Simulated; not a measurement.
**Preparing YPO4 (I4_1/amd) as a host crystal**

Aim: the runs on the perfect crystal YPO4 (I4_1/amd) that a defect calculation needs first.

Calculated with an electronic-structure code; plane-wave PAW DFT, LDA; single point of the host's primitive cell on a dense mesh, in the first sound run; inputs show where later runs differ.

### 1. The starting structure

The structure is tetragonal, space group I4_1/amd (No. 141). The conventional cell has a = 6.812 Å, b = 6.812 Å, c = 5.961 Å, α = 90.00°, β = 90.00°, γ = 90.00°. Nearest to Y lie 8 O at 2.27 to 2.35 Å. Nearest to P lie 4 O at 1.54 Å. Nearest to O lie 1 P at 1.54 Å and 2 Y at 2.27 to 2.35 Å. Farther neighbours and most contacts between anions are not listed.

As a file:

```
Y P O
1.0
    -3.40600    3.40600    2.98066
     3.40600   -3.40600    2.98066
     3.40600    3.40600   -2.98066
Y P O
2 2 8
Direct
  0.00000 0.00000 0.00000
  0.75000 0.25000 0.50000
  0.25000 0.75000 0.50000
  0.50000 0.50000 0.00000
  0.16269 0.33892 0.82377
  0.08892 0.76515 0.67623
  0.08892 0.41269 0.32377
  0.51515 0.33892 0.17623
  0.66108 0.48485 0.82377
  0.58731 0.91108 0.67623
  0.23485 0.91108 0.32377
  0.66108 0.83731 0.17623
```

### 2. Primitive cell on a dense mesh

A dense mesh gives the host's converged energy, against which the supercell's sampling is tested.

The input, dense/input.yaml:

```yaml
crystal:
  lattice:
    - [-3.4060016111, 3.4060016111, 2.9806601065]
    - [3.4060016111, -3.4060016111, 2.9806601065]
    - [3.4060016111, 3.4060016111, -2.9806601065]
  atoms:
    - { symbol: "Y", position: [0.0, 0.0, 0.0] }
    - { symbol: "Y", position: [0.75, 0.25, 0.5] }
    - { symbol: P, position: [0.25, 0.75, 0.5] }
    - { symbol: P, position: [0.5, 0.5, 0.0] }
    - { symbol: O, position: [0.1626924576, 0.3389202657, 0.8237721919] }
    - { symbol: O, position: [0.0889202657, 0.7651480738, 0.6762278081] }
    - { symbol: O, position: [0.0889202657, 0.4126924576, 0.3237721919] }
    - { symbol: O, position: [0.5151480738, 0.3389202657, 0.1762278081] }
    - { symbol: O, position: [0.6610797343, 0.4848519262, 0.8237721919] }
    - { symbol: O, position: [0.5873075424, 0.9110797343, 0.6762278081] }
    - { symbol: O, position: [0.2348519262, 0.9110797343, 0.3237721919] }
    - { symbol: O, position: [0.6610797343, 0.8373075424, 0.1762278081] }
basis:
  ecutwfc: 700
  xc_grid: 2
hamiltonian:
  xc: lda
kpoints:
  mp_grid: { grid: [6, 6, 6] }
scf:
  occupations: { method: fermi_dirac, width: 0.01 }
  max_iter: 80
```

Run with:

```sh
> dft run input.yaml --threads 4 --pin off --max-ram 7536MiB --backend cpu --events-out ev --progress --plain --runs-dir out
```

Numbers of over 12 decimals in the logs are rounded to 6 here.

The log of the run:

```text
Engine: dft, x86_64-unknown-linux-gnu
Pseudopotentials: kind: paw
Pseudopotential: Y, paw, valence charge 11, recommended cutoff 420 eV (normal), Y.paw
Pseudopotential: P, paw, valence charge 5, recommended cutoff 420 eV (normal), P.paw
Pseudopotential: O, paw, valence charge 6, recommended cutoff 420 eV (normal), O.paw
Functional definition: SPW92
  exchange = slater_x
  correlation = pw_c
Crystal: 12 atoms, lattice volume = 138.313 Å³
Basis set: ecut = 700 eV, 5785 PW (Γ), exchange–correlation on 100×100×100 points (8 copies of the dense FFT grid, shifted against one another)
Bands: 52, of which v1, the nominal top of the filled ones, is band 40 counted from 1 (39 counted from 0)
Symmetry: 16 space group operations
Space group: I41/amd (ITA 141), of the structure as read, at distance tolerance 5.2e-5 Å
k-points: 30 of 216
Non-local potential: Y, projectors of the file, l = 0: 3, l = 1: 2, l = 2: 2, l = 3: 1
Non-local potential: P, projectors of the file, l = 0: 2, l = 1: 2, l = 2: 2
Non-local potential: O, projectors of the file, l = 0: 2, l = 1: 2, l = 2: 1
PAW form: soft (Blöchl's): semilocal exchange-correlation on the pseudo side does not see the compensation charge
PAW frozen core: Y, regenerated for the run's functional, and the local potential with it (the file was generated under x = pbe(κ = 0.804, μ = 0.219515), c = pbe(β = 0.066725))
PAW frozen core: P, regenerated for the run's functional, and the local potential with it (the file was generated under x = pbe(κ = 0.804, μ = 0.219515), c = pbe(β = 0.066725))
PAW frozen core: O, regenerated for the run's functional, and the local potential with it (the file was generated under x = pbe(κ = 0.804, μ = 0.219515), c = pbe(β = 0.066725))
PAW one-centre angular grid: Y, 590 points (default); XC on 64 Gauss nodes
PAW one-centre angular grid: P, 110 points (default); XC on 64 Gauss nodes
PAW one-centre angular grid: O, 110 points (default); XC on 64 Gauss nodes
Initial density: superposition of atomic densities (neutral atoms: chi_scale 0, normalization atom), corrected by the library's trained network
Initial wavefunctions: pseudopotential atomic-orbital guess
Functional: x = slater, c = lda
SCF iter   1: F=—  HF=-13402.965822 eV  |F-HF|=—  |Δ(HF+E_count)|=         —  Δρ=1.54e-2  dr2=2.74e-1  ethr=1.77e-3  ⟨swp⟩=8.3  Hψ=7818  notcnv=0  defer=24
preconditioner: auto → Resta (q_TF=auto, 2.490 Å⁻¹)  ε∞=3.7  [insulator: Δε(μ)=5.775 eV  Ē_g=16.714 eV  σ=0.010 eV  W_gap=1.00  n_scr=42 (ndim 8)  ℏωp=27.5 eV  f_vac=0.031  D(μ)=0.00/eV (n_scr^D=0)  ε∞_Penn≈3.7]
SCF iter   2: F=—  HF=-13402.892334 eV  |F-HF|=—  |Δ(HF+E_count)|=   7.35e-2  Δρ=4.38e-3  dr2=9.49e-3  ethr=3.43e-4  ⟨swp⟩=2.9  Hψ=2896  notcnv=0  defer=147
SCF iter   3: F=—  HF=-13402.890315 eV  |F-HF|=—  |Δ(HF+E_count)|=   2.02e-3  Δρ=2.17e-3  dr2=3.37e-3  ethr=1.19e-5  ⟨swp⟩=3.7  Hψ=2586  notcnv=0  defer=57
automatic band count: iteration 3 solves 49 bands in place of 52: the levels show a gap, and the empty bands left out lie too high to hold charge; the band table lists the bands solved (type scf.n_extra_bands for more)
SCF iter   4: F=—  HF=-13402.889416 eV  |F-HF|=—  |Δ(HF+E_count)|=   8.99e-4  Δρ=1.86e-4  dr2=4.44e-5  ethr=4.21e-6  ⟨swp⟩=2.8  Hψ=2242  notcnv=0  defer=57
SCF iter   5: F=—  HF=-13402.889312 eV  |F-HF|=—  |Δ(HF+E_count)|=   1.04e-4  Δρ=4.08e-5  dr2=3.15e-6  ethr=5.55e-8  ⟨swp⟩=2.9  Hψ=2802  notcnv=0  defer=57
SCF iter   6: F=-13402.889312 eV  HF=-13402.889312 eV  |F-HF|=9.80e-9  |Δ(HF+E_count)|=   7.28e-8  Δρ=9.39e-6  dr2=1.25e-7  ethr=1.73e-10  ⟨swp⟩=2.0  Hψ=4239  notcnv=0
SCF 1 converged in 6 iterations: F = -13402.889312 eV  dr2 = 1.25e-7
  greatest PAW one-centre occupation: 0.993 electrons in one spin orbital (limit 2), on the Y atom at site 1 (counted from 0), in its partial waves of l = 0
SCF converged after 6 iterations
Free energy (F): -13402.889312 eV
Harris-Foulkes:  -13402.889312 eV  (|F-HF|=9.80e-9)
Internal energy: -13402.889312 eV  (E = F + TS)
E sigma→0 (E₀):  -13402.889312 eV
Fermi energy:    9.822238 eV
--- Per-component energies (eV) ---
  E_band       = -283.253942
  E_kinetic    = 2188.240623
  E_local      = -4173.733204  (includes V_loc(G=0)·N_el)
  E_nonlocal   = 572.824032
  E_hartree    = 1419.416117
  E_xc         = -1056.345357
  E_vxc        = -1278.625506  (∫ρ·V_xc dr)
  E_paw        = -7711.575406  (= ΣΔE_a)
  E_vpaw       = -430.801478  (= ΣTr[D̂ρ^β])
  E_aug_tail   = 0.001956  (compensation charges beyond the density's cutoff)
  E_ewald      = -4643.387319
  E_core_change = 1.669246  (= ΣΔE_core)
  E_smearing   = -0.000000  (= −TS)
  E_closure    = 0.000000  (closes the sum)
  Σ components = -13402.889312   (vs F -13402.889312, Δ=0.00e0)
```

Elapsed: 8.9 s, on 4 threads of Intel Xeon Platinum 8375C at 2.90GHz (Ice Lake), shared host; peak memory 1 GiB; 26 s of CPU time.

### 3. Self-consistent run

This step: plane-wave PAW DFT, LDA; single point of the defect-free supercell, a test of its k-points.

System of this step: YPO4 (I4_1/amd). The cell holds 48 atoms: 8 Y, 8 P and 32 O. Cell: a = 9.052 Å, b = 9.052 Å, c = 9.634 Å, α = 57.9°, β = 57.9°, γ = 64.3°.

The input, pristine.sampling/input.yaml:

```yaml
crystal:
  lattice:
    - [0.0, 6.8120032221, 5.961320213]
    - [6.8120032221, 0.0, 5.961320213]
    - [6.8120032221, 6.8120032221, 0.0]
  atoms:
    - { symbol: "Y", position: [0.0, 0.0, 0.0] }
    - { symbol: "Y", position: [0.25, 0.25, 0.25] }
    - { symbol: "Y", position: [0.5, 0.5, 0.5] }
    - { symbol: "Y", position: [0.75, 0.75, 0.75] }
    - { symbol: "Y", position: [0.125, 0.625, 0.875] }
    - { symbol: "Y", position: [0.375, 0.875, 0.125] }
    - { symbol: "Y", position: [0.625, 0.125, 0.375] }
    - { symbol: "Y", position: [0.875, 0.375, 0.625] }
    - { symbol: P, position: [0.125, 0.625, 0.375] }
    - { symbol: P, position: [0.375, 0.875, 0.625] }
    - { symbol: P, position: [0.625, 0.125, 0.875] }
    - { symbol: P, position: [0.875, 0.375, 0.125] }
    - { symbol: P, position: [0.0, 0.0, 0.5] }
    - { symbol: P, position: [0.25, 0.25, 0.75] }
    - { symbol: P, position: [0.5, 0.5, 0.0] }
    - { symbol: P, position: [0.75, 0.75, 0.25] }
    - { symbol: O, position: [0.0813462288, 0.2575740369, 0.7424259631] }
    - { symbol: O, position: [0.3313462288, 0.5075740369, 0.9924259631] }
    - { symbol: O, position: [0.5813462288, 0.7575740369, 0.2424259631] }
    - { symbol: O, position: [0.8313462288, 0.0075740369, 0.4924259631] }
    - { symbol: O, position: [0.2063462288, 0.8825740369, 0.7936537712] }
    - { symbol: O, position: [0.4563462288, 0.1325740369, 0.0436537712] }
    - { symbol: O, position: [0.7063462288, 0.3825740369, 0.2936537712] }
    - { symbol: O, position: [0.9563462288, 0.6325740369, 0.5436537712] }
    - { symbol: O, position: [0.1325740369, 0.4563462288, 0.3674259631] }
    - { symbol: O, position: [0.3825740369, 0.7063462288, 0.6174259631] }
    - { symbol: O, position: [0.6325740369, 0.9563462288, 0.8674259631] }
    - { symbol: O, position: [0.8825740369, 0.2063462288, 0.1174259631] }
    - { symbol: O, position: [0.0075740369, 0.8313462288, 0.6686537712] }
    - { symbol: O, position: [0.2575740369, 0.0813462288, 0.9186537712] }
    - { symbol: O, position: [0.5075740369, 0.3313462288, 0.1686537712] }
    - { symbol: O, position: [0.7575740369, 0.5813462288, 0.4186537712] }
    - { symbol: O, position: [0.1686537712, 0.9924259631, 0.3313462288] }
    - { symbol: O, position: [0.4186537712, 0.2424259631, 0.5813462288] }
    - { symbol: O, position: [0.6686537712, 0.4924259631, 0.8313462288] }
    - { symbol: O, position: [0.9186537712, 0.7424259631, 0.0813462288] }
    - { symbol: O, position: [0.0436537712, 0.3674259631, 0.1325740369] }
    - { symbol: O, position: [0.2936537712, 0.6174259631, 0.3825740369] }
    - { symbol: O, position: [0.5436537712, 0.8674259631, 0.6325740369] }
    - { symbol: O, position: [0.7936537712, 0.1174259631, 0.8825740369] }
    - { symbol: O, position: [0.1174259631, 0.7936537712, 0.2063462288] }
    - { symbol: O, position: [0.3674259631, 0.0436537712, 0.4563462288] }
    - { symbol: O, position: [0.6174259631, 0.2936537712, 0.7063462288] }
    - { symbol: O, position: [0.8674259631, 0.5436537712, 0.9563462288] }
    - { symbol: O, position: [0.2424259631, 0.4186537712, 0.7575740369] }
    - { symbol: O, position: [0.4924259631, 0.6686537712, 0.0075740369] }
    - { symbol: O, position: [0.7424259631, 0.9186537712, 0.2575740369] }
    - { symbol: O, position: [0.9924259631, 0.1686537712, 0.5075740369] }
basis:
  ecutwfc: 700
  xc_grid: 2
hamiltonian:
  xc: lda
kpoints:
  mp_grid: { grid: [1, 1, 1] }
scf:
  occupations: { method: fermi_dirac, width: 0.01 }
  max_iter: 80
```

The log of the run:

```text
[...]
Crystal: 48 atoms, lattice volume = 553.251 Å³
Basis set: ecut = 700 eV, 23257 PW (Γ), exchange–correlation on 160×160×180 points (8 copies of the dense FFT grid, shifted against one another)
Bands: 208, of which v1, the nominal top of the filled ones, is band 160 counted from 1 (159 counted from 0)
Symmetry: 64 space group operations
[...]
k-points: 1
[...]
SCF iter   1: F=—  HF=-53612.174028 eV  |F-HF|=—  |Δ(HF+E_count)|=         —  Δρ=1.62e-2  dr2=1.23e0  ethr=1.77e-3  ⟨swp⟩=7.0  Hψ=1046  notcnv=0  defer=6
[...]
SCF iter   7: F=-53611.828977 eV  HF=-53611.828977 eV  |F-HF|=2.55e-10  |Δ(HF+E_count)|=   3.09e-8  Δρ=2.49e-6  dr2=3.09e-8  ethr=1.73e-10  ⟨swp⟩=3.0  Hψ=351  notcnv=0
SCF 1 converged in 7 iterations: F = -53611.828977 eV  dr2 = 3.09e-8
[...]
SCF converged after 7 iterations
Free energy (F): -53611.828977 eV
[...]
Internal energy: -53611.828977 eV  (E = F + TS)
E sigma→0 (E₀):  -53611.828977 eV
Fermi energy:    9.914726 eV
[...]
```

Run time: 5.3 s. Hardware: 4 threads; peak memory 1.3 GiB; 17 s of CPU time.

This step gave:

```
energy over dense mesh : -0.005661 eV/atom
```

### 4. Defect free supercell relaxed from its symmetric sites

This cell, the one that will hold the defects, is built from the relaxed host. Its coarser k-points can move the atoms a little, so it is relaxed from the symmetric sites, as the reference for the test of stability.

This step: plane-wave PAW DFT, LDA; relaxation of the defect-free supercell from its symmetric sites.

pristine.symmetric/input.yaml, as its differences from pristine.sampling/input.yaml of step 3:

```diff
@@ -64 +64,12 @@
   max_iter: 80
+output:
+  forces: true
+relax:
+  f_tol: 0.01
+  max_steps: 60
+  escape_saddle: false
+checkpoint:
+  write: "../pristine.symmetric.run"
+  compress: false
+  write_wavefunctions: false
+  write_every: 100000
```

The log of the run:

```text
[... repeated set-up lines and file paths are left out, and long positions are rounded to six places ...]
[...]
Crystal: 48 atoms, lattice volume = 553.251 Å³
Basis set: ecut = 700 eV, 23257 PW (Γ), exchange–correlation on 160×160×180 points (8 copies of the dense FFT grid, shifted against one another)
Bands: 208, of which v1, the nominal top of the filled ones, is band 160 counted from 1 (159 counted from 0)
Symmetry: 64 space group operations
[...]
k-points: 1
[...]
SCF iter   1: F=—  HF=-53612.174030 eV  |F-HF|=—  |Δ(HF+E_count)|=         —  Δρ=1.62e-2  dr2=1.23e0  ethr=1.77e-3  ⟨swp⟩=7.0  Hψ=1046  notcnv=0  defer=6
[...]
SCF iter   6: F=-53611.828977 eV  HF=-53611.828977 eV  |F-HF|=1.93e-8  |Δ(HF+E_count)|=   9.67e-7  Δρ=1.03e-5  dr2=6.29e-7  ethr=7.81e-10  ⟨swp⟩=5.0  Hψ=630  notcnv=0
SCF 1 converged in 6 iterations: F = -53611.828977 eV  dr2 = 6.29e-7
[...]
relax step   1: F+E_penalty+E_count = -53611.82897713 eV  Δ(F+E_penalty+E_count) = +0.000e0 eV  max|allowed force component| = 2.160e-2 eV/Å  Δτ_max = 0.0000 Å  (6 SCF iters, dr2 threshold 2.50e-6 eV, accepted)
[... the SCF cycles and remarks between the steps are left out from here to the last step ...]
relax step   2: F+E_penalty+E_count = -53611.82914861 eV  Δ(F+E_penalty+E_count) = -1.715e-4 eV  max|allowed force component| = 1.177e-2 eV/Å  Δτ_max = 0.0004 Å  (4 SCF iters, accepted)
SCF iter   1: F=—  HF=-53611.828568 eV  |F-HF|=—  |Δ(HF+E_count)|=         —  Δρ=8.65e-5  dr2=3.16e-5  ethr=1.53e-7  ⟨swp⟩=2.0  Hψ=402  notcnv=0  defer=42
[...]
SCF iter   4: F=-53611.829253 eV  HF=-53611.829253 eV  |F-HF|=7.84e-9  |Δ(HF+E_count)|=   1.99e-7  Δρ=2.90e-6  dr2=2.83e-8  ethr=3.13e-11  ⟨swp⟩=3.0  Hψ=795  notcnv=0
SCF 3 converged in 4 iterations: F = -53611.829253 eV  dr2 = 2.83e-8
relax step   3: F+E_penalty+E_count = -53611.82925293 eV  Δ(F+E_penalty+E_count) = -1.043e-4 eV  max|allowed force component| = 4.685e-4 eV/Å  Δτ_max = 0.0006 Å  (4 SCF iters, accepted)
SCF converged after 4 iterations
Free energy (F): -53611.829253 eV
[...]
Internal energy: -53611.829253 eV  (E = F + TS)
E sigma→0 (E₀):  -53611.829253 eV
Fermi energy:    9.913799 eV
[...]
--- Forces (eV/Å), atoms counted from 1 ---
  atom   1  Y      0.00000000     0.00000000     0.00000000
  atom   2  Y      0.00000000    -0.00000000     0.00000000
  atom   3  Y      0.00000000     0.00000000    -0.00000000
  atom   4  Y     -0.00000000    -0.00000000    -0.00000000
  atom   5  Y      0.00000000    -0.00000000    -0.00000000
  atom   6  Y      0.00000000     0.00000000    -0.00000000
  atom   7  Y      0.00000000    -0.00000000    -0.00000000
  atom   8  Y     -0.00000000    -0.00000000     0.00000000
  atom   9  P     -0.00000000     0.00000000     0.00000000
  atom  10  P     -0.00000000     0.00000000     0.00000000
  atom  11  P     -0.00000000    -0.00000000    -0.00000000
  atom  12  P     -0.00000000     0.00000000     0.00000000
  atom  13  P     -0.00000000    -0.00000000    -0.00000000
  atom  14  P     -0.00000000    -0.00000000     0.00000000
  atom  15  P     -0.00000000    -0.00000000    -0.00000000
  atom  16  P     -0.00000000     0.00000000     0.00000000
  atom  17  O     -0.00000000    -0.00038435    -0.00046854
  atom  18  O     -0.00000000    -0.00038435    -0.00046854
  atom  19  O     -0.00000000    -0.00038435    -0.00046854
  atom  20  O     -0.00000000    -0.00038435    -0.00046854
  atom  21  O      0.00038435    -0.00000000    -0.00046854
  atom  22  O      0.00038435     0.00000000    -0.00046854
  atom  23  O      0.00038435     0.00000000    -0.00046854
  atom  24  O      0.00038435    -0.00000000    -0.00046854
  atom  25  O     -0.00038435    -0.00000000    -0.00046854
  atom  26  O     -0.00038435     0.00000000    -0.00046854
  atom  27  O     -0.00038435     0.00000000    -0.00046854
  atom  28  O     -0.00038435     0.00000000    -0.00046854
  atom  29  O     -0.00000000     0.00038435    -0.00046854
  atom  30  O     -0.00000000     0.00038435    -0.00046854
  atom  31  O      0.00000000     0.00038435    -0.00046854
  atom  32  O     -0.00000000     0.00038435    -0.00046854
  atom  33  O     -0.00038435    -0.00000000     0.00046854
  atom  34  O     -0.00038435     0.00000000     0.00046854
  atom  35  O     -0.00038435     0.00000000     0.00046854
  atom  36  O     -0.00038435    -0.00000000     0.00046854
  atom  37  O     -0.00000000     0.00038435     0.00046854
  atom  38  O     -0.00000000     0.00038435     0.00046854
  atom  39  O     -0.00000000     0.00038435     0.00046854
  atom  40  O     -0.00000000     0.00038435     0.00046854
  atom  41  O      0.00000000    -0.00038435     0.00046854
  atom  42  O      0.00000000    -0.00038435     0.00046854
  atom  43  O     -0.00000000    -0.00038435     0.00046854
  atom  44  O     -0.00000000    -0.00038435     0.00046854
  atom  45  O      0.00038435     0.00000000     0.00046854
  atom  46  O      0.00038435     0.00000000     0.00046854
  atom  47  O      0.00038435     0.00000000     0.00046854
  atom  48  O      0.00038435     0.00000000     0.00046854
  max |Σ_I F_I| component: 1.46e-18 eV/Å
--- Relaxed structure (3 steps of the walk, 3 accepted, 0 SCFs on fresh bases) ---
  F+E_penalty+E_count = -53611.82925293 eV   max|allowed force component| = 4.685e-4 eV/Å
  atoms:
    - { symbol: Y, position: [0, 0, 0] }
    - { symbol: Y, position: [0.250000, 0.250000, 0.250000] }
    - { symbol: Y, position: [0.500000, 0.500000, 0.500000] }
    - { symbol: Y, position: [0.750000, 0.750000, 0.750000] }
    - { symbol: Y, position: [0.125, 0.625000, 0.875000] }
    - { symbol: Y, position: [0.375000, 0.875000, 0.125] }
    - { symbol: Y, position: [0.625000, 0.125000, 0.375000] }
    - { symbol: Y, position: [0.875000, 0.375000, 0.625000] }
    - { symbol: P, position: [0.125000, 0.625000, 0.375000] }
    - { symbol: P, position: [0.375000, 0.875000, 0.625000] }
    - { symbol: P, position: [0.625000, 0.125, 0.875000] }
    - { symbol: P, position: [0.875000, 0.375000, 0.125] }
    - { symbol: P, position: [0, 0, 0.500000] }
    - { symbol: P, position: [0.250000, 0.250000, 0.750000] }
    - { symbol: P, position: [0.500000, 0.500000, 0.0] }
    - { symbol: P, position: [0.750000, 0.750000, 0.25] }
    - { symbol: O, position: [0.081356, 0.257467, 0.742533] }
    - { symbol: O, position: [0.331356, 0.507467, 0.992533] }
    - { symbol: O, position: [0.581356, 0.757467, 0.242533] }
    - { symbol: O, position: [0.831356, 0.007467, 0.492533] }
    - { symbol: O, position: [0.206356, 0.882467, 0.793644] }
    - { symbol: O, position: [0.456356, 0.132467, 0.043644] }
    - { symbol: O, position: [0.706356, 0.382467, 0.293644] }
    - { symbol: O, position: [0.956356, 0.632467, 0.543644] }
    - { symbol: O, position: [0.132467, 0.456356, 0.367533] }
    - { symbol: O, position: [0.382467, 0.706356, 0.617533] }
    - { symbol: O, position: [0.632467, 0.956356, 0.867533] }
    - { symbol: O, position: [0.882467, 0.206356, 0.117533] }
    - { symbol: O, position: [0.007467, 0.831356, 0.668644] }
    - { symbol: O, position: [0.257467, 0.081356, 0.918644] }
    - { symbol: O, position: [0.507467, 0.331356, 0.168644] }
    - { symbol: O, position: [0.757467, 0.581356, 0.418644] }
    - { symbol: O, position: [0.168644, 0.992533, 0.331356] }
    - { symbol: O, position: [0.418644, 0.242533, 0.581356] }
    - { symbol: O, position: [0.668644, 0.492533, 0.831356] }
    - { symbol: O, position: [0.918644, 0.742533, 0.081356] }
    - { symbol: O, position: [0.043644, 0.367533, 0.132467] }
    - { symbol: O, position: [0.293644, 0.617533, 0.382467] }
    - { symbol: O, position: [0.543644, 0.867533, 0.632467] }
    - { symbol: O, position: [0.793644, 0.117533, 0.882467] }
    - { symbol: O, position: [0.117533, 0.793644, 0.206356] }
    - { symbol: O, position: [0.367533, 0.043644, 0.456356] }
    - { symbol: O, position: [0.617533, 0.293644, 0.706356] }
    - { symbol: O, position: [0.867533, 0.543644, 0.956356] }
    - { symbol: O, position: [0.242533, 0.418644, 0.757467] }
    - { symbol: O, position: [0.492533, 0.668644, 0.007467] }
    - { symbol: O, position: [0.742533, 0.918644, 0.257467] }
    - { symbol: O, position: [0.992533, 0.168644, 0.507467] }
```

Elapsed: 9.3 s, on 4 threads; peak memory 1.3 GiB; 31 s of CPU time.

No atom moved by 0.005 Å in the relaxation.

(Continued in part 2 of 2.)

[Logs are printed without paths, hosts, clocks, repeated set-up lines and the standing remarks that a program may print on its own settings, such as how far it seeks lower states.]

[Hosts, paths, dates, database ids (printed as entryN), source tags and the programs' standing remarks are cut or masked in the printed files.]

[Runs of the host that timed out are not shown.]

[For some hosts the program warned that the k-mesh of the response run may be too coarse for force constants and the static dielectric constant; such warnings are not always shown.]
